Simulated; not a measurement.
# S_O (+1) in a 24-atom cell of KLaPdO3 (C2/m), part 2 of 2

One charge state (+1) of a substitutional impurity in KLaPdO3 (C2/m), run in a cell of 24 host atoms with 1 O taken out and 1 S put in.

Plane-wave PAW DFT, PBEsol; relaxation and single points of a defect supercell at fixed charge in a uniform background.

So far: The structure; Geometry, PBEsol.

### 3. Single point

Level of this step: plane-wave PAW DFT, PBEsol; single point of a charged defect supercell on the structure relaxed with PBEsol; PAW set soft_1.

Defect states can disperse in a cell of this size, so the energy is taken again at a 2×2×2 shifted mesh, on the relaxed structure. This run also reports how far each state near the gap is spread, and the spin density at the nuclei.

The sampling is now a 2×2×2 shifted mesh.

Contents of qp1_M1.point/input.yaml:

```yaml
crystal:
  checkpoint: "../qp1_M1.relax.run"
  host: checkpoint
total_charge: 1
basis:
  ecutwfc: 420
  xc_grid: 2
hamiltonian:
  xc: pbesol
  pseudopotentials: { kind: paw, paw: { folder: soft_1 }, xc_functional: pbe }
kpoints:
  mp_grid: { grid: [2, 2, 2], shift: [0.5, 0.5, 0.5] }
magnetization:
  spin_polarized: true
  initial_magnetization: 1
  spin_locking: { lock_magnetization: hard }
scf:
  occupations: { method: fermi_dirac, width: 0.01 }
  max_iter: 100
output:
  forces: true
  eigenvalues: true
  charged_corrections:
    epsilon: [[5.72, 0.0, 0.12], [0.0, 7.29, 0.0], [0.12, 0.0, 4.3]]
    static_epsilon: [[15.25, 0.0, -0.51], [0.0, 18.48, 0.0], [-0.51, 0.0, 9.98]]
    defect_position: [0.424455, 0.697821, 0.713589]
  eigenstates: { localisation: true }
  populations: true
  efg: {}
  band_densities: [{ bands: [v1, v1] }, { bands: [c1, c1] }]
  write_density: true
  write_potential: true
  volumetric_format: npy
checkpoint:
  read: "../qp1_M1.relax.run"
  write: "../qp1_M1.point.run"
  compress: false
  write_wavefunctions: false
  write_every: 100000
```

The run is started by

```bash
$ dft run input.yaml --threads 4 --pin off --max-ram 15073MiB --backend cpu --events-out ev --progress --plain --runs-dir out
```

Numbers of over 12 decimals in the logs are rounded to 6 here.

Log:

```text
[...]
crystal.checkpoint: the structure is that of <dir>, a `relax` run, at its step 7: its result, under pbesol at a charge of 1 e; 24 atoms read, 0 with a starting moment; crystal.structure_sha256 for this input is
La: projections on atomic orbitals take those of the free atom [Kr 4d10] 4f0 5s2 5p6 5d1 6s2, of charge +0.00 (hamiltonian.pseudopotentials.projection_atoms); the dataset's partial waves leave at most 1.9e-5 of an orbital's norm unspanned inside its sphere
Pd, La: output.efg is read without spin–orbit coupling, which moves field gradients at and beside such atoms by some per cent and up to a factor of two; PAW files take it under magnetization.noncollinear and magnetization.spin_orbit
[...]
Crystal: 24 atoms, lattice volume = 377.356 Å³
Basis set: ecut = 420 eV, 7387 PW (Γ), exchange–correlation on 108×96×100 points (8 copies of the dense FFT grid, shifted against one another)
Bands: 136, of which v1, the nominal top of the filled ones, is band 112 counted from 1 (111 counted from 0)
Symmetry: 1 space group operations
[...]
k-points: 4 of 8 (time reversal used)
[...]
Stability of the state it starts from, as read at its close in the collinear treatment: not read negative (Ritz values of 1 − χ₀K, real part plus size of imaginary part, from 1.1 to 1.2, by its mixing steps under no symmetry); [...]
Starting moments: Σ|m| = 1 μB on 24 of 24 sites; this step starts from the density that it was given
[...]
iter 1 solved again at ethr=2.35e-6 eV; its pass at ethr=3.10e-3 eV (dr2=5.25e-3 eV) is discarded
[...]
SCF iter  11: F=-65419.975128 eV  HF=-65419.975128 eV  |F-HF|=5.82e-10  |Δ(HF+E_count)|=  5.09e-10  Δρ=4.04e-7 (↑4.04e-7 ↓3.96e-7)  dr2=2.26e-9  dr2_m=1.12e-10  M=1.000 μB ∫|m|=1.092 μB  ethr=5.18e-12  ⟨swp⟩=7.0  Hψ=5979  notcnv=0
SCF 1 converged in 11 iterations: F = -65419.975128 eV  dr2 = 2.26e-9
[...]
SCF converged after 11 iterations
[...]
Magnetization: 1.0000 μB (112.0000 up, 111.0000 down)
Absolute magnetization: 1.0901 μB (∫|ρ↑−ρ↓|, with the PAW one-centre terms)
[...]
Per-site moments (μB) at R_I (Å): [(3.492194223412515e-5, 1.125479), (0.00106162, 1.094895), (0.00478686, 0.977378), [... 21 left out ...]
Free energy (F): -65419.975128 eV
[...]
Internal energy: -65419.975127 eV  (E = F + TS)
E sigma→0 (E₀):  -65419.975128 eV
Entropy (-TS):   -0.000001 eV (-0.000 meV/atom)
Fermi energy:    10.011424 (↑ 10.555841, ↓ 9.945080) eV
[...]
--- Forces (eV/Å), atoms counted from 1 ---
  atom   1  K     -0.00548092    -0.02316575     0.00688416
  atom   2  K     -0.01232545     0.03729567    -0.02197593
  atom   3  La    -0.02073904    -0.01635135     0.03490937
  [... 4 atoms left out ...]
  atom   8  O     -0.01660661     0.01666552    -0.00256153
  atom   9  O     -0.02146911     0.04249553     0.03948346
  [... 1 atom left out ...]
  atom  11  S      0.03350363     0.02680341    -0.01347484
  [... 2 atoms left out ...]
  atom  14  K      0.00448787     0.03818379     0.02124330
  atom  15  La    -0.08889002     0.01703118    -0.00242579
  [... 2 atoms left out ...]
  atom  18  Pd     0.05222880    -0.07276457     0.00447025
  [... 2 atoms left out ...]
  atom  21  O     -0.02385912     0.05255938     0.00669955
  [... 3 atoms left out ...]
  max |Σ_I F_I| component: 3.59e-6 eV/Å
--- PAW observables at the nuclei: V_zz in 10²¹ V/m², potentials from the cell's mean, atoms counted from 1 ---
  atom   1  K  V_zz =    -1.288855   η = 0.3091   by run symmetry: allowed
            electrostatic potential = -2071.423537 V   contact ρ = 34985.427042 e/Å³   contact ρ_s (e/Å³): all electrons -0.006892, valence -0.006684
  atom   2  K  V_zz =    -2.676015   η = 0.3783   by run symmetry: allowed
[...]
atom   3  La V_zz =    +6.487020   η = 0.7024   by run symmetry: allowed
[...]
atom   8  O  V_zz =    +7.311600   η = 0.1427   by run symmetry: allowed
[...]
atom   9  O  V_zz =   +13.690273   η = 0.2385   by run symmetry: allowed
[...]
atom  11  S  V_zz =   +12.567412   η = 0.0844   by run symmetry: allowed
[...]
atom  14  K  V_zz =    -2.389368   η = 0.3540   by run symmetry: allowed
[...]
atom  15  La V_zz =    -7.475077   η = 0.8483   by run symmetry: allowed
[...]
atom  18  Pd V_zz =   +11.058176   η = 0.5179   by run symmetry: allowed
[...]
atom  21  O  V_zz =   +13.856062   η = 0.1902   by run symmetry: allowed
[...]
F Makov-Payne    = n/a  (the rows are of the electrons' constant alone; dft place-levels tells what screens the charge)
[...]
--- Band table (eV; the first three rows and the last of 8) ---
[...]
[... further k-points left out ...]
--- Löwdin populations: 24 sites ---
  site symbol       q [e]    m [muB]
     0      K      8.3201    -0.0006
     1      K      8.2806     0.0006
     2     La     10.4608    -0.0035
  [... 4 atoms left out ...]
     7      O      6.6412     0.0407
     8      O      6.6817     0.0455
  [... 1 atom left out ...]
    10      S      6.5098     0.0686
  [... 2 atoms left out ...]
    13      K      8.2963     0.0004
    14     La     10.4558    -0.0034
  [... 2 atoms left out ...]
    17     Pd     16.7822     0.0921
  [... 2 atoms left out ...]
    20      O      6.6855     0.0472
  [... 3 atoms left out ...]
  spilling = 0.005779 (of n_electrons = 223.000000)
--- Band densities, each state counted as filled ---
  window                                       electrons  max residual (eV)  cut levels
  bands: [v1, v1]                    1.000000 + 1.000000             1.1e-4           0
  bands: [c1, c1]                    1.000000 + 1.000000             1.6e-4           0
```

Run time: 40 s. Hardware: 4 threads of Arm Neoverse V1, shared host; peak memory 1.4 GiB.

In the SCF lines HF is the Harris–Foulkes energy and dr2 the Hartree energy of the density residual, in eV; the loop may stop once dr2 is under the threshold and the program's other checks hold. Hψ counts applications of the Hamiltonian.

Under PBEsol at a 2×2×2 shifted mesh the largest force component on this structure is 0.09 eV/Å.

States next to the filling edge at the first k-point, on the run's own zero (eigenstates.tsv). The participation number counts the atoms that a state is spread over, of 24; bands count from 0.

```csv
spin,band,energy (eV),occupation,participation,largest share on,share
down,105,9.454,1.00,13.7,Pd5,0.12
down,106,9.478,1.00,9.9,S11,0.21
down,107,9.571,1.00,9.6,Pd6,0.21
down,108,9.644,1.00,11.0,Pd5,0.18
down,109,9.706,1.00,10.0,Pd5,0.16
down,110,9.832,1.00,9.4,Pd5,0.18
down,111,10.102,0.00,14.1,Pd5,0.13
down,112,11.207,0.00,7.2,Pd17,0.25
down,113,11.298,0.00,7.7,Pd18,0.24
down,114,12.562,0.00,10.7,Pd6,0.21
down,115,12.803,0.00,9.2,Pd5,0.21
up,106,9.392,1.00,13.5,Pd6,0.16
up,107,9.502,1.00,9.6,Pd6,0.22
up,108,9.532,1.00,11.3,Pd5,0.16
up,109,9.634,1.00,8.7,Pd5,0.18
up,110,9.756,1.00,10.2,Pd5,0.17
up,111,9.956,1.00,14.5,Pd5,0.11
up,112,11.153,0.00,7.0,Pd17,0.25
up,113,11.254,0.00,7.4,Pd18,0.24
up,114,12.524,0.00,10.7,Pd6,0.20
up,115,12.754,0.00,9.3,Pd5,0.20
up,116,13.176,0.00,17.5,Pd6,0.12
```

Under PBEsol at the first k-point of a 2×2×2 shifted mesh, the highest filled state is spin up, spread over 15 of 24 atoms, and the lowest empty one, 0.15 eV above it, is spin down, spread over 14 of 24 atoms.

Valence electrons by atom (Löwdin), nearest atoms first, with the excess over far atoms of the same element, which can also hold differences between inequivalent host sites (the log counts sites from 0):

```csv
atom,distance from the centre (Å),electrons,excess
S11,0.47,6.510,-
Pd18,2.09,16.782,0.119
La3,2.57,10.461,0.082
La15,2.57,10.456,0.077
O21,2.86,6.686,-0.026
O9,2.88,6.682,-0.029
K1,2.96,8.320,0.038
O8,3.11,6.641,-0.070
```

The largest moments in the atoms' spheres: Pd5 0.12, Pd6 0.10, Pd17 0.10, Pd18 0.09, O24 0.05, O22 0.05 μB.

Isotropic hyperfine couplings from the contact spin densities (Fermi contact term with core polarisation, no dipolar part), the largest:

```csv
atom,isotope,distance from the centre (Å),contact spin density (e/Å³),A (MHz)
Pd5,105Pd,3.78,-0.571,17.4
Pd17,105Pd,5.47,-0.479,14.6
Pd6,105Pd,4.44,-0.445,13.6
Pd18,105Pd,2.09,-0.385,11.7
La4,139La,4.32,-0.0666,-6.3
La15,139La,2.57,-0.0631,-6.0
La3,139La,2.57,-0.0547,-5.2
La16,139La,4.65,-0.0528,-5.0
O22,17O,4.09,0.0306,-2.7
O10,17O,4.13,0.0300,-2.7
```

Spin density in the ac plane at fractional y = 0.698, through the centre, with atoms of K and La and O and S within 0.45 Å of it.

Values in units of 1e-2 e/Å³, 11 rows by 16 columns, each cell a mean:
```
0.0 0.0 0.1 0.1 0.0 0.0 0.0 0.0 0.0 0.0 0.1 0.1 0.0 0.0 0.0 0.0
0.0 0.0 0.5 0.4 0.0 0.0 0.0 0.0 0.0 0.0 0.4 0.6 0.0 0.0 0.1 0.1
1.3 0.1 0.0 0.0 0.1 0.5 0.5 0.4 0.4 0.1 0.0 0.1 0.0 0.9 3.7 3.9
1.2 0.2 0.1 0.1 0.6 1.6 0.9 0.9 1.6 0.6 0.2 0.1 0.2 1.0 3.4 3.4
0.1 0.0 0.0 0.1 0.4 1.0 1.0 1.2 1.1 0.4 0.1 0.0 0.0 0.1 0.1 0.1
0.0 0.0 0.1 0.0 0.1 0.2 0.3 0.3 0.2 0.1 0.0 0.1 0.0 0.0 0.0 0.0
0.0 0.1 0.1 0.0 0.0 0.0 0.0 0.0 0.0 0.0 0.0 0.1 0.1 0.0 0.0 0.0
0.0 0.0 0.0 0.0 0.0 0.0 0.0 0.0 0.0 0.0 0.0 0.0 0.0 0.0 0.0 0.0
0.3 0.1 0.0 0.0 0.1 0.3 0.9 0.9 0.3 0.1 0.0 0.0 0.1 0.3 0.7 0.7
0.7 0.0 0.0 0.0 0.1 1.0 3.8 3.8 1.0 0.1 0.0 0.0 0.1 0.7 2.5 2.3
0.0 0.0 0.4 0.3 0.0 0.1 0.5 0.5 0.2 0.0 0.3 0.4 0.0 0.0 0.2 0.1
```
Columns run along a (7.9 Å), rows up along c (7.4 Å). Atoms in or near the plane, at fractional coordinates: K at (0.15, 0.42), La at (0.17, 0.92), O at (0.42, 0.13), S at (0.42, 0.65), K at (0.71, 0.43), La at (0.68, 0.92), O at (0.92, 0.13), O at (0.93, 0.72).

Electrostatic potential energy in the ac plane at fractional y = 0.698, through the centre, with atoms of K and La and O and S within 0.45 Å of it. With pseudopotentials it is smooth inside the atoms' cores, unlike the true potential.

Ten even steps from '_' (-33 eV) to '@' (15 eV), each cell a mean:
```
##--..----..==%%@@@@@@%%++..::==..::##@@@@@@
##--..++++..==##@@@@@@%%++..==**::::**%%@@@@
%%++........++%%@@@@@@%%**::..::..--##@@@@@@
%%##==----++##%%@@@@@@@@%%++--::--**%%%%####
##%%%%####%%%%%%##++**%%%%%%######%%%%==..::
**@@@@@@@@@@@@**::__..++%%@@@@%%@@@@%%::____
%%@@@@@@@@@@%%==__..__--%%@@@@@@@@@@@@++::--
@@@@@@@@@@@@@@++..____==%%@@@@@@@@@@@@@@%%%%
@@@@%%%%%%@@@@%%++--==##@@@@%%%%%%@@@@@@@@@@
@@##++==++##@@@@@@%%@@@@@@%%**--==**%%@@@@@@
%%==..__..++%%@@@@@@@@@@@@**::____--##@@@@@@
%%--______==%%@@@@@@@@@@@@**..____::##@@@@@@
%%++..__..++%%@@@@@@@@@@@@##--__..==%%@@@@@@
@@%%++==++%%@@@@@@@@@@@@@@%%##++++##@@@@@@@@
@@@@%%%%%%@@@@@@@@@@@@@@@@@@@@%%%%@@@@@@@@@@
@@@@@@@@@@@@@@@@##++**@@@@@@@@@@@@@@@@**==++
##@@@@@@@@@@@@%%--__..##@@@@@@@@@@@@%%::__..
##@@%%%%%%%%@@%%::__..##@@@@%%%%%%@@%%--__..
%%%%**++++##%%%%**--++%%%%##**++**%%%%##++**
%%**::....--**%%@@@@@@@@##==....::++%%@@@@@@
```
Columns run along a (7.9 Å; values clipped at the 3rd and 97th percentile), rows up along c (7.4 Å). Atoms in or near the plane, at fractional coordinates: K at (0.15, 0.42), La at (0.17, 0.92), O at (0.42, 0.13), S at (0.42, 0.65), K at (0.71, 0.43), La at (0.68, 0.92), O at (0.92, 0.13), O at (0.93, 0.72).

Valence density in the ac plane at fractional y = 0.698, through the centre, with atoms of K and La and O and S within 0.45 Å of it. It is the smooth field of the valence electrons, not physical close to the nuclei.

Ten steps, logarithmic in the rise over the least value, from '_' (0.0 e/Å³) to '@' (7.0 e/Å³), each cell a mean:
```
--++**####**++--::....::==**####****==::....
--++**####**++--......::++**####****==::....
--++********++--......::==****##**++==------
====++****++--------------++****++====++**++
**------------==++++++==------------++##@@%%
**--......::--++++++++++--::......::++%%@@@@
++--..____..--++++==++++==::..____::==##%%%%
--....____..--++++++++++==::..____..::==++++
....::--::::::==++++++==--::::----::..::::::
..==******==::::--==----::--++****++::______
--**%%%%%%**--..........::++##%%%%##==..____
--**%%%%%%**--__________::++%%%%%%##==..____
--**##%%##++::__________..==##%%%%**--..____
::==++**++--..____....____::==++++==::......
::::::--::..__..------::..__..::::::::--==--
==::..______..--++##**==::________..==**##**
**--..______::++%%@@%%++--..______::++%%@@%%
++--::::::::::++%%@@%%**--::..::::::++%%@@%%
==--========--==**####==----======--==**##**
--==********==----====----++******++----==--
```
Columns run along a (7.9 Å), rows up along c (7.4 Å). Atoms in or near the plane, at fractional coordinates: K at (0.15, 0.42), La at (0.17, 0.92), O at (0.42, 0.13), S at (0.42, 0.65), K at (0.71, 0.43), La at (0.68, 0.92), O at (0.92, 0.13), O at (0.93, 0.72).

### 4. A series in k-mesh

Contents of qp1_M1.s0/input.yaml:

```yaml
crystal:
  checkpoint: "../qp1_M1.relax.run"
  host: checkpoint
total_charge: 1
basis:
  ecutwfc: 420
  xc_grid: 2
hamiltonian:
  xc: pbesol
  pseudopotentials: { kind: paw, paw: { folder: soft_1 }, xc_functional: pbe }
kpoints:
  mp_grid: { grid: [1, 1, 1] }
magnetization:
  spin_polarized: true
  initial_magnetization: 1
  spin_locking: { lock_magnetization: hard }
scf:
  occupations: { method: fermi_dirac, width: 0.01 }
  max_iter: 100
output:
  forces: true
  eigenvalues: true
  charged_corrections:
    epsilon: [[5.72, 0.0, 0.12], [0.0, 7.29, 0.0], [0.12, 0.0, 4.3]]
    static_epsilon: [[15.25, 0.0, -0.51], [0.0, 18.48, 0.0], [-0.51, 0.0, 9.98]]
    defect_position: [0.424455, 0.697821, 0.713589]
checkpoint:
  read: "../qp1_M1.relax.run"
  write: "../qp1_M1.s0.run"
  compress: false
  write_wavefunctions: false
  write_every: 100000
```

Single points on the same structure, on Arm Neoverse V1, shared host:

```csv
setting,threads,energy less the last (eV),largest force (eV/Å),SCF cycles,time,peak memory (GiB)
1x1x1 Gamma,4,2.0642,0.524,13,6.2 s,0.67
1x1x1 zone corner,4,-1.4820,0.381,16,7.1 s,0.81
2x2x2 Gamma,4,0.1008,0.278,17,36 s,1.7
2x2x2 shifted,4,-0.1170,0.093,11,31 s,1.4
3x3x3 Gamma,4,0.0000,0.135,11,93 s,2.0
```

### 5. Outcome

| Quantity | Value |
| --- | --- |
| charge | +1 |
| total moment | 1.00 μB, locked in the input |
| energy gained in the first finished relaxation of this state as set up | 1.93 eV, from the randomly displaced start |
| largest displacement from the ideal sites | 0.48 Å |
| neighbours of S11 | Pd 2.26, K 2.79, K 2.84, K 2.86, La 2.87, La 2.87 Å |
| move of S11 off its site | 0.48 Å |
| highest filled state at the first k-point | spin up, spread over 15 of 24 atoms |
| lowest empty state at the first k-point | 0.15 eV above it, spin down, spread over 14 of 24 atoms |
| largest moment in an atom's sphere | 0.12 μB on Pd5 |

**Reading.** At charge +1 the cell relaxes by 1.93 eV from its start (a figure that depends in part on that start) in its first finished relaxation; after the last one (PBEsol) atoms stand up to 0.48 Å from the ideal sites; at the first k-point the highest filled state is spread over 15 of 24 atoms and the lowest empty one lies 0.15 eV above it. The energy fell by 1.932 eV from the randomly displaced start; against the sites as typed, S11 ends farthest off, by 0.48 Å, once the mean shift is taken out. Under PBEsol the spin or a carrier reads as spread out; as far as it is, those hyperfine couplings shrink as the cell grows and aren't those of a centre alone. Limits: the images are only 6.9 Å apart; PBEsol makes the gap too small and tends to spread out bound carriers; spin–orbit coupling, which can matter with heavy atoms, is left out.

[Logs are printed without paths, hosts, clocks, repeated set-up lines and the standing remarks that a program may print on its own settings, such as how far it seeks lower states.]

[Hosts, paths, dates, database ids (printed as entryN), source tags and the programs' standing remarks are cut or masked in the printed files.]

[A defect's name tells the site on which it was built; relaxed atoms can leave that site.]

[For some hosts the program warned that the k-mesh of the response run may be too coarse for force constants and the static dielectric constant; such warnings are not shown here.]
